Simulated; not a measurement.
# EuZn2Ge2: which magnetic order is lowest

Aim: find out whether EuZn2Ge2 carries moments, and which collinear order costs least.

Program: an electronic-structure code. Level of theory: PBEsol with U = 6 eV on Eu f; plane-wave spin-polarised DFT, collinear, default PAW files, self-consistent single point. Results are calculated unless marked as measured.

This is a report of a sequence of runs, with most program output left out.

In doubt: couplings from runs with rigid moments are approximate, which bears on exchange couplings and what follows from them.

### 1. Starting point

Symmetry: I4/mmm, No. 139, tetragonal system. The conventional cell has a = 4.298 Å, b = 4.298 Å, c = 10.610 Å, α = 90.00°, β = 90.00°, γ = 90.00°. Nearest to Eu lie 8 Ge at 3.29 Å and 8 Zn at 3.41 Å. Nearest to Zn lie 4 Ge at 2.56 Å and 4 Zn at 3.04 Å and 4 Eu at 3.41 Å. Nearest to Ge lie 1 Ge at 2.52 Å and 4 Zn at 2.56 Å and 4 Eu at 3.29 Å. Farther neighbours are not listed.

Structure file:

```cif
data_structure
_symmetry_space_group_name_H-M 'P 1'
_symmetry_Int_Tables_number 1
_cell_length_a 6.1142
_cell_length_b 6.1142
_cell_length_c 6.1142
_cell_angle_alpha 138.840
_cell_angle_beta 138.840
_cell_angle_gamma 59.619
_cell_volume 98.02
loop_
_atom_site_label
_atom_site_type_symbol
_atom_site_fract_x
_atom_site_fract_y
_atom_site_fract_z
_atom_site_occupancy
Eu1 Eu 0.00000 0.00000 0.00000 1
Zn2 Zn 0.25000 0.75000 0.50000 1
Zn3 Zn 0.75000 0.25000 0.50000 1
Ge4 Ge 0.61866 0.61866 0.00000 1
Ge5 Ge 0.38134 0.38134 0.00000 1
```

### 2. Run 1 (ferro +)

The first start has every moment pointing the same way.

input.yaml reads:

```yaml
crystal:
  lattice:
    - [-2.1492312549, 2.1492312549, 5.3051807397]
    - [2.1492312549, -2.1492312549, 5.3051807397]
    - [2.1492312549, 2.1492312549, -5.3051807397]
  atoms:
    - { symbol: Eu, position: [0.0, 0.0, 0.0], spin: 7.0 }
    - { symbol: Zn, position: [0.25, 0.75, 0.5] }
    - { symbol: Zn, position: [0.75, 0.25, 0.5] }
    - { symbol: Ge, position: [0.61866134, 0.61866134, 0.0] }
    - { symbol: Ge, position: [0.38133866, 0.38133866, 0.0] }
magnetization:
  spin_polarized: true
kpoints:
  mp_grid: { grid: [14, 14, 14] }
hamiltonian:
  xc: pbesol
  hubbard:
    sites: [{ species: Eu, l: f, u_eff: 6.0 }]
    projectors: ortho-atomic
scf:
  occupations: { method: fermi_dirac, width: 0.1 }
  lower_state_search: "off"
checkpoint:
  write: ground.run
  compress: false
  write_wavefunctions: false
  write_every: 100000
```

The run is started by

```
$ dft run input.yaml --threads 4 --pin off --max-ram 8192MiB --backend cpu --events-out ev --progress --plain --runs-dir out
```

The job ended after 75 s (4 threads of Arm Neoverse V1, shared host; peak memory 1.9 GiB).

Site moment by atom:

| atom | site moment (μB) |
| --- | --- |
| Eu1 | 6.94 |
| Zn2 | -0.01 |
| Zn3 | -0.01 |
| Ge4 | -0.01 |
| Ge5 | -0.01 |

The run ends ferromagnetic, with moments up to 6.94 μB.

### 3. Run 2 (antiferro q=(0,0,1/2) +−)

Wavevectors q are in fractions of the reciprocal vectors of the first cell as typed.

Opposed moments come next; the k mesh has the same density, so that energies compare.

This order needs a doubled cell of 10 atoms.

input.yaml, the sections that differ from step 2:

```yaml
crystal:
  lattice:
    - [-2.1492312549, 2.1492312549, 5.3051807397]
    - [2.1492312549, -2.1492312549, 5.3051807397]
    - [4.2984625098, 4.2984625098, -10.6103614794]
  atoms:
    - { symbol: Eu, position: [0.0, 0.0, 0.0], spin: 7.0 }
    - { symbol: Eu, position: [0.0, 0.0, 0.5], spin: -7.0 }
    - { symbol: Zn, position: [0.25, 0.75, 0.25] }
    - { symbol: Zn, position: [0.25, 0.75, 0.75] }
    - { symbol: Zn, position: [0.75, 0.25, 0.25] }
    - { symbol: Zn, position: [0.75, 0.25, 0.75] }
    - { symbol: Ge, position: [0.61866134, 0.61866134, 0.0] }
    - { symbol: Ge, position: [0.61866134, 0.61866134, 0.5] }
    - { symbol: Ge, position: [0.38133866, 0.38133866, 0.0] }
    - { symbol: Ge, position: [0.38133866, 0.38133866, 0.5] }
kpoints:
  mp_grid: { grid: [14, 14, 7] }
# magnetization, hamiltonian, scf, checkpoint: as in step 2
```

The job ended after 2.4 min (4 threads; peak memory 5.5 GiB).

Site moment by atom:

| atom | site moment (μB) |
| --- | --- |
| Eu1 | 6.93 |
| Eu2 | -6.93 |
| Zn3 | 0.00 |
| Zn4 | 0.00 |
| Zn5 | 0.00 |
| Zn6 | 0.00 |
| Ge7 | 0.00 |
| Ge8 | 0.00 |
| Ge9 | 0.00 |
| Ge10 | 0.00 |

The run ends antiferromagnetic, with moments up to 6.93 μB, 0.996 meV an atom above the first run in free energy.

### 4. Order 3, typed as antiferro q=(0,1/2,0) +−

A self-consistent run from these starting moments shows which magnetic state they lead to.

This order needs a doubled cell of 10 atoms.

This run holds the same structure in another cell (b 6.114 → 12.228 Å, c 12.228 → 6.114 Å).

input.yaml, the sections that differ from step 3:

```yaml
crystal:
  lattice:
    - [-2.1492312549, 2.1492312549, 5.3051807397]
    - [4.2984625098, -4.2984625098, 10.6103614794]
    - [2.1492312549, 2.1492312549, -5.3051807397]
  atoms:
    - { symbol: Eu, position: [0.0, 0.0, 0.0], spin: 7.0 }
    - { symbol: Eu, position: [0.0, 0.5, 0.0], spin: -7.0 }
    - { symbol: Zn, position: [0.25, 0.375, 0.5] }
    - { symbol: Zn, position: [0.25, 0.875, 0.5] }
    - { symbol: Zn, position: [0.75, 0.125, 0.5] }
    - { symbol: Zn, position: [0.75, 0.625, 0.5] }
    - { symbol: Ge, position: [0.61866134, 0.30933067, 0.0] }
    - { symbol: Ge, position: [0.61866134, 0.80933067, 0.0] }
    - { symbol: Ge, position: [0.38133866, 0.19066933, 0.0] }
    - { symbol: Ge, position: [0.38133866, 0.69066933, 0.0] }
kpoints:
  mp_grid: { grid: [14, 7, 14] }
# magnetization, hamiltonian, scf, checkpoint: as in step 3
```

Elapsed: 4.7 min, on 4 threads; peak memory 7.1 GiB.

Site moment by atom:

| atom | site moment (μB) |
| --- | --- |
| Eu1 | 6.93 |
| Eu2 | -6.93 |
| Zn3 | 0.00 |
| Zn4 | 0.00 |
| Zn5 | 0.00 |
| Zn6 | 0.00 |
| Ge7 | 0.00 |
| Ge8 | 0.00 |
| Ge9 | 0.00 |
| Ge10 | 0.00 |

The run ends antiferromagnetic, with moments up to 6.93 μB, 0.510 meV an atom above the first run in free energy.

### 5. Order 4, typed as antiferro q=(1/2,1/2,1/2) +−

The density is converged from the given moments; the state reached depends on that start.

The cell is doubled to 10 atoms to hold this order.

This run holds the same structure in another cell (a 6.114 → 12.228 Å, b 12.228 → 10.610 Å, c 6.114 → 4.298 Å, α 138.8 → 90.0°, β 138.8 → 69.4°, γ 59.6 → 29.8°).

input.yaml, the sections that differ from step 4:

```yaml
crystal:
  lattice:
    - [-4.2984625098, 4.2984625098, 10.6103614794]
    - [0.0, 0.0, 10.6103614794]
    - [0.0, 4.2984625098, 0.0]
  atoms:
    - { symbol: Eu, position: [0.0, 0.0, 0.0], spin: 7.0 }
    - { symbol: Eu, position: [0.5, 0.0, 0.0], spin: -7.0 }
    - { symbol: Zn, position: [0.5, 0.75, 0.5] }
    - { symbol: Zn, position: [0.0, 0.75, 0.5] }
    - { symbol: Zn, position: [0.0, 0.25, 0.5] }
    - { symbol: Zn, position: [0.5, 0.25, 0.5] }
    - { symbol: Ge, position: [0.0, 0.61866134, 0.0] }
    - { symbol: Ge, position: [0.5, 0.61866134, 0.0] }
    - { symbol: Ge, position: [0.0, 0.38133866, 0.0] }
    - { symbol: Ge, position: [0.5, 0.38133866, 0.0] }
kpoints:
  mp_grid: { grid: [7, 14, 14] }
# magnetization, hamiltonian, scf, checkpoint: as in step 4
```

Wall time 1.9 min (4 threads); peak memory 3.7 GiB; 7.6 min of CPU time.

The run ends antiferromagnetic, with moments up to 6.94 μB, 0.135 meV an atom above the first run in free energy.

### 6. The states side by side

Lowest of the starts tried; no proof of the ground state. Ranking, by row:

| typed order | final state | order kept | energy over the lowest (meV an atom) | energy (meV a magnetic atom) | largest moment (μB) | net moment (μB a cell) | atoms |
| --- | --- | --- | --- | --- | --- | --- | --- |
| ferro + | ferromagnetic | yes | 0 | 0 | 6.937 | 7.078 | 5 |
| antiferro q=(1/2,1/2,1/2) +- | antiferromagnetic | yes | 0.135 | 0.675 | 6.938 | 0 | 10 |
| antiferro q=(0,1/2,0) +- | antiferromagnetic | yes | 0.51 | 2.551 | 6.934 | 0 | 10 |
| antiferro q=(0,0,1/2) +- | antiferromagnetic | yes | 0.996 | 4.98 | 6.929 | 0 | 10 |

### 7. Against a Heisenberg model

Couplings from a run on the lowest state (rigid moments), for some of the shells:

| pair | distance (Å) | mean J (meV) | range within the shell (meV) |
| --- | --- | --- | --- |
| Eu–Eu | 4.30 | 0.426 | 0 |
| Eu–Eu | 6.08 | -0.0657 | 0 |
| Eu–Eu | 6.11 | 0.0382 | 0 |
| Eu–Eu | 8.60 | 0.0246 | 0 |
| Eu–Eu | 8.62 | 0.0097 | 0 |
| Eu–Eu | 9.61 | -0.0114 | 0 |
| Eu–Eu | 10.55 | -0.0612 | 0 |

With E = −Σ J e·e over ordered pairs, summed pair by pair out to 10.61 Å, the orders cost (meV a magnetic atom):

| typed order | self-consistent | from the couplings |
| --- | --- | --- |
| ferro + | 0.0 | 0.0 |
| antiferro q=(1/2,1/2,1/2) +- | 0.7 | -0.1 |
| antiferro q=(0,1/2,0) +- | 2.6 | 1.4 |
| antiferro q=(0,0,1/2) +- | 5.0 | 3.2 |

### 8. Results

| Property | Result |
| --- | --- |
| lowest state found | ferromagnetic (typed ferro +) |
| largest site moment in that state | 6.94 μB |
| net moment a cell in that state | 7.08 μB |
| next state | antiferromagnetic, 0.675 meV a magnetic atom higher |

In words: Of the runs that finished, the ferromagnetic state from the start «ferro +» lies lowest, with moments up to 6.94 μB, 0.67 meV a magnetic atom below the next, an antiferromagnetic state. The two lowest states lie so close that the mesh, the functional or spin–orbit coupling could swap them. The moments on Eu change by no more than 1 % between the orders, so they keep their size. The couplings rank the orders otherwise than the self-consistent runs; why was not tested. These are free energies at a smearing of 0.1 eV.

Caveats: Only free energies at a smearing of 0.1 eV are compared; with states at the Fermi level the differences shift at zero width. Only the starts of this study were tried, which is no proof of the ground state: further patterns and wavevectors are not in the ranking. The cell is a computed entry of a database, at its computed volume; whether it is the phase that this substance takes at low temperature was not checked, so the results belong to this structure alone. The program's own search for lower states was off in the run that this rests on. The 4f shell is half filled, so it carries no orbital moment to first order.

[Logs and program files are shortened in this print: banners, set-up blocks, solver, clock and traceback lines can be left out without a mark of their own.]

[Logs are printed without paths, hosts, clocks, repeated set-up lines and the standing remarks that a program may print on its own settings, such as how far it seeks lower states.]

[Hosts, paths, dates, database ids (printed as entryN), source tags and the programs' standing remarks are cut or masked in the printed files.]

[Where a cell is said to come from a database of computed structures, the database is the Materials Project.]
